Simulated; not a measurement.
# The complex V_B-C_P in BP (F-43m) at charge 0, part 2 of 2

How does the lattice of BP (F-43m) respond to V_B-C_P at charge 0, and which states lie at the filling edge? The model is a cell of 54 host atoms with 1 site emptied and C put on another atom's site.

Plane-wave PAW DFT, r2SCAN; relaxation and single points of a defect supercell.

So far: The structure; Relaxation, r2SCAN.

## 3. Single point on the relaxed structure

Level of this step: plane-wave PAW DFT, r2SCAN; single point of a neutral defect supercell on the structure relaxed with r2SCAN; PAW set soft_1.

This run also reports how far each state near the gap is spread.

q0.point/input.yaml

```yaml
crystal:
  checkpoint: "../q0.relax.run"
  host: checkpoint
basis:
  ecutwfc: 500
  xc_grid: 2
hamiltonian:
  xc: r2scan
  pseudopotentials: { kind: paw, paw: { folder: soft_1 } }
kpoints:
  mp_grid: { grid: [2, 2, 2], shift: [0.5, 0.5, 0.5] }
scf:
  occupations: { method: fermi_dirac, width: 0.01 }
  max_iter: 80
output:
  forces: true
  eigenvalues: true
  charged_corrections:
    epsilon: 9.31
    static_epsilon: 9.42
    defect_position: [0.625, 0.291667, 0.625]
  eigenstates: { localisation: true }
  populations: true
  band_densities: [{ bands: [v1, v1] }, { bands: [c1, c1] }]
  write_density: true
  write_potential: true
  volumetric_format: npy
checkpoint:
  read: "../q0.relax.run"
  write: "../q0.point.run"
  compress: false
  write_wavefunctions: false
  write_every: 100000
```

The run is started by

```
$ dft run input.yaml --threads 4 --pin off --max-ram 7536MiB --backend cpu --events-out ev --progress --plain --runs-dir out
```

Numbers of over 12 decimals in the logs are rounded to 6 here.

What it wrote:

```text
[...]
crystal.checkpoint: the structure is that of <dir>, a `relax` run, at its step 6: its result, under r2scan at a charge of 0 e; 53 atoms read, 0 with a starting moment; crystal.structure_sha256 for this input is
[...]
Crystal: 53 atoms, lattice volume = 630.129 Å³
Basis set: ecut = 500 eV, 16049 PW (Γ), exchange–correlation on 144×144×144 points (8 copies of the dense FFT grid, shifted against one another)
Bands: 159, of which v1, the nominal top of the filled ones, is band 106 counted from 1 (105 counted from 0)
Symmetry: 1 space group operations
[...]
k-points: 4 of 8 (time reversal used)
[...]
SCF iter  12: F=-24080.905212 eV  HF=-24080.905212 eV  |F-HF|=5.82e-8  |Δ(HF+E_count)|=   7.83e-8  Δρ=1.94e-6  dr2=6.88e-8  dr2_τ=1.71e-10  ethr=4.72e-11  ⟨swp⟩=17.2  Hψ=5274  notcnv=0
SCF 1 converged in 12 iterations: F = -24080.905212 eV  dr2 = 6.88e-8
[...]
SCF converged after 12 iterations
Free energy (F): -24080.905212 eV
[...]
Internal energy: -24080.896312 eV  (E = F + TS)
E sigma→0 (E₀):  -24080.900762 eV
Entropy (-TS):   -0.008900 eV (-0.168 meV/atom)
Fermi energy:    9.423274 eV
[...]
--- Forces (eV/Å), atoms counted from 1 ---
  atom   1  B      0.00094162     0.00091287     0.00092495
  atom   2  P     -0.02901901    -0.08576210    -0.02855392
  [... 3 atoms left out ...]
  atom   6  P     -0.01118855     0.02847028    -0.00298857
  [... 15 atoms left out ...]
  atom  22  C      0.01318297     0.00992094     0.01159285
  [... 1 atom left out ...]
  atom  24  P     -0.04507408    -0.04604125    -0.00804421
  [... 3 atoms left out ...]
  atom  28  P     -0.04618264    -0.00746583    -0.04636881
  atom  29  B      0.07425128     0.02417207     0.02470121
  [... 6 atoms left out ...]
  atom  36  P      0.02735069    -0.01027338    -0.00344801
  [... 3 atoms left out ...]
  atom  40  P     -0.00881499    -0.04367545    -0.04325113
  atom  41  B      0.02298692     0.07319851     0.02246442
  [... 3 atoms left out ...]
  atom  45  B      0.02338646     0.02289387     0.07355543
  [... 5 atoms left out ...]
  atom  51  P     -0.00356214    -0.01041448     0.02762106
  [... 2 atoms left out ...]
  max |Σ_I F_I| component: 1.47e-3 eV/Å
--- Band table (eV) ---
[...]
[... further k-points left out ...]
--- Löwdin populations: 53 sites ---
  site symbol       q [e]
     0      B      3.6334
     1      P      4.2859
  [... 3 atoms left out ...]
     5      P      4.3395
  [... 15 atoms left out ...]
    21      C      4.1554
  [... 1 atom left out ...]
    23      P      4.5009
  [... 3 atoms left out ...]
    27      P      4.5008
    28      B      3.3890
  [... 6 atoms left out ...]
    35      P      4.3395
  [... 3 atoms left out ...]
    39      P      4.5011
    40      B      3.3890
  [... 3 atoms left out ...]
    44      B      3.3890
  [... 5 atoms left out ...]
    50      P      4.3395
  [... 2 atoms left out ...]
  spilling = 0.008270 (of n_electrons = 212.000000)
--- Band densities, each state counted as filled ---
  window                                       electrons  max residual (eV)  cut levels
  bands: [v1, v1]                               2.000000             4.7e-9           0
  bands: [c1, c1]                               2.000000             5.3e-5           1
```

Run time: 46 s. Hardware: 4 threads of Arm Neoverse V2, shared host; peak memory 2.6 GiB; 2.8 min of CPU time.

In the SCF lines HF is the Harris–Foulkes energy and dr2 the Hartree energy of the density residual, in eV; the loop may stop once dr2 is under the threshold and the program's other checks hold. Hψ counts applications of the Hamiltonian.

States next to the filling edge at the first k-point, on the run's own zero (eigenstates.tsv). The participation number counts the atoms that a state is spread over, of 53; bands count from 0.

```
spin  band  energy (eV)  occupation  participation  largest share on  share
both   100        7.545        2.00           43.0               P30   0.04
both   101        7.545        2.00           43.0               P42   0.04
both   102        7.611        2.00           42.3               C22   0.04
both   103        8.319        2.00           40.3               P40   0.05
both   104        8.320        2.00           40.3               P28   0.04
both   105        9.418        1.26            6.7               C22   0.36
both   106        9.655        0.00            8.6               P40   0.29
both   107        9.655        0.00            8.6               P28   0.25
both   108       10.846        0.00           50.4               P49   0.03
both   109       10.846        0.00           50.4                P8   0.03
both   110       10.915        0.00           48.9                P8   0.03
```

Löwdin populations of the atoms near the centre, and their excess over far atoms of the same element, which can also hold differences between inequivalent host sites (the log counts sites from 0):

```
atom  distance from the centre (Å)  electrons  excess
 C22                          1.43      4.155       -
 B41                          2.28      3.389  -0.242
 B45                          2.28      3.389  -0.242
 B29                          2.28      3.389  -0.242
 P40                          2.53      4.501   0.209
 P24                          2.53      4.501   0.209
 P28                          2.54      4.501   0.209
 P36                          3.30      4.340   0.048
```

Electrostatic potential energy in the ac plane at fractional y = 0.292, through the centre, with atoms of P and B within 0.45 Å of it. With pseudopotentials it is smooth inside the atoms' cores, unlike the true potential.

Ten even steps from '0' (-39 eV) to '9' (13 eV), each cell a mean:
```
436763366435742256436752357
878850015777840015778840015
799972002789972003799972002
799986212689997424799986313
899999766799999877899999866
789999987789999999999999986
368999985358999999999999873
126887885114899999999987774
446753367412689999999852356
778850015765765799999850015
789872003788863379999972002
689986313789985468999997323
799999766799998778999999866
789999877789999853589999876
368999873368999851148999873
127877774127877773137877774
446752366436742367557742366
878840015778740016888840016
899872003799862003799962003
799986313799986324799986324
899999866899999877899999877
789999987789999987789999987
258999974368999873358999873
126887874126876774126877774
```
Columns run along a (9.6 Å; values clipped at the 3rd and 97th percentile), rows up along c (9.6 Å). Atoms in or near the plane, at fractional coordinates: P at (0.25, 0.25), P at (0.25, 0.58), P at (0.26, 0.91), B at (0.00, 0.00), B at (0.00, 0.34), B at (0.00, 0.67), P at (0.58, 0.25), P at (0.58, 0.92), B at (0.34, 0.00), B at (0.33, 0.33), B at (0.36, 0.65), P at (0.91, 0.26), P at (0.92, 0.58), P at (0.92, 0.92) and more.

Valence density in the ac plane at fractional y = 0.292, through the centre, with atoms of P and B within 0.45 Å of it. It is the smooth field of the valence electrons, not physical close to the nuclei.

Ten even steps from '0' (0.0 e/Å³) to '9' (1.3 e/Å³), each cell a mean:
```
545554566545664466545664566
433464356433564256433464356
321234234421244334321234334
310013455310013444310013555
310001355410000123210001366
421000135421000001100001245
542111124542100000000011235
444332334444310000000123345
545554455546642100000244566
433464355445787410000144346
321234334322479841000024334
310013455311137973100013555
410001366410013685200001356
421001245421001366421001245
542111235542111344432111235
444333345454433455444433445
545554566545654565444554566
433464356433564355322453355
311234334321244334311134334
210013555310013455310013555
310001355310001355310001355
421000245421001245421001245
432111234542111234442111234
444332345445433445445433345
```
Columns run along a (9.6 Å), rows up along c (9.6 Å). Atoms in or near the plane, at fractional coordinates: P at (0.25, 0.25), P at (0.25, 0.58), P at (0.26, 0.91), B at (0.00, 0.00), B at (0.00, 0.34), B at (0.00, 0.67), P at (0.58, 0.25), P at (0.58, 0.92), B at (0.34, 0.00), B at (0.33, 0.33), B at (0.36, 0.65), P at (0.91, 0.26), P at (0.92, 0.58), P at (0.92, 0.92) and more.

From the caveats of place-levels on the r2SCAN run of this state at a 2×2×2 shifted mesh, each cut to its opening words:

- charge 0: its alignment with the host at atomic sites is doubtful: the mean over the far sites moves by -0.0935 eV from their farther parts to their nearer, more than [...]

## 4. What came out

* charge: 0
* total moment: none, the run has no spin polarisation
* energy gained in the first finished relaxation of this state as set up: 3.56 eV, from the randomly displaced start
* largest displacement from the ideal sites: 0.45 Å
* atoms nearest to the centre: C 1.43, B 2.28, B 2.28, B 2.28, P 2.53, P 2.53, P 2.54 Å
* states at the filling edge: filled in part

In words: At charge 0 the cell relaxes by 3.56 eV from its start (a figure that depends in part on that start) in its first finished relaxation; after the last one (r2SCAN) atoms stand up to 0.45 Å from the ideal sites. place-levels (r2SCAN) holds charge 0 at 0 μB (lowest) and 2 μB (0.52 eV over the lowest), and puts (+1/0) at -0.04 eV (with band filling) and (0/−1) at 0.78 eV above the valence top, with a gap of 1.41 eV. The energy fell by 3.560 eV from the randomly displaced start; against the sites as typed, C22 ends farthest off, by 0.45 Å, once the mean shift is taken out. Under r2SCAN at a 2×2×2 shifted mesh, some levels at the filling edge are filled in part, under a smearing of 0.01 eV. Keep in mind: r2SCAN makes the gap too small and tends to spread out bound carriers.

[Logs are printed without paths, hosts, clocks, repeated set-up lines and the standing remarks that a program may print on its own settings, such as how far it seeks lower states.]

[Hosts, paths, dates, database ids (printed as entryN), source tags and the programs' standing remarks are cut or masked in the printed files.]

[A defect's name tells the site on which it was built; relaxed atoms can leave that site.]

[For some hosts the program warned that the k-mesh of the response run may be too coarse for force constants and the static dielectric constant; such warnings are not shown here.]
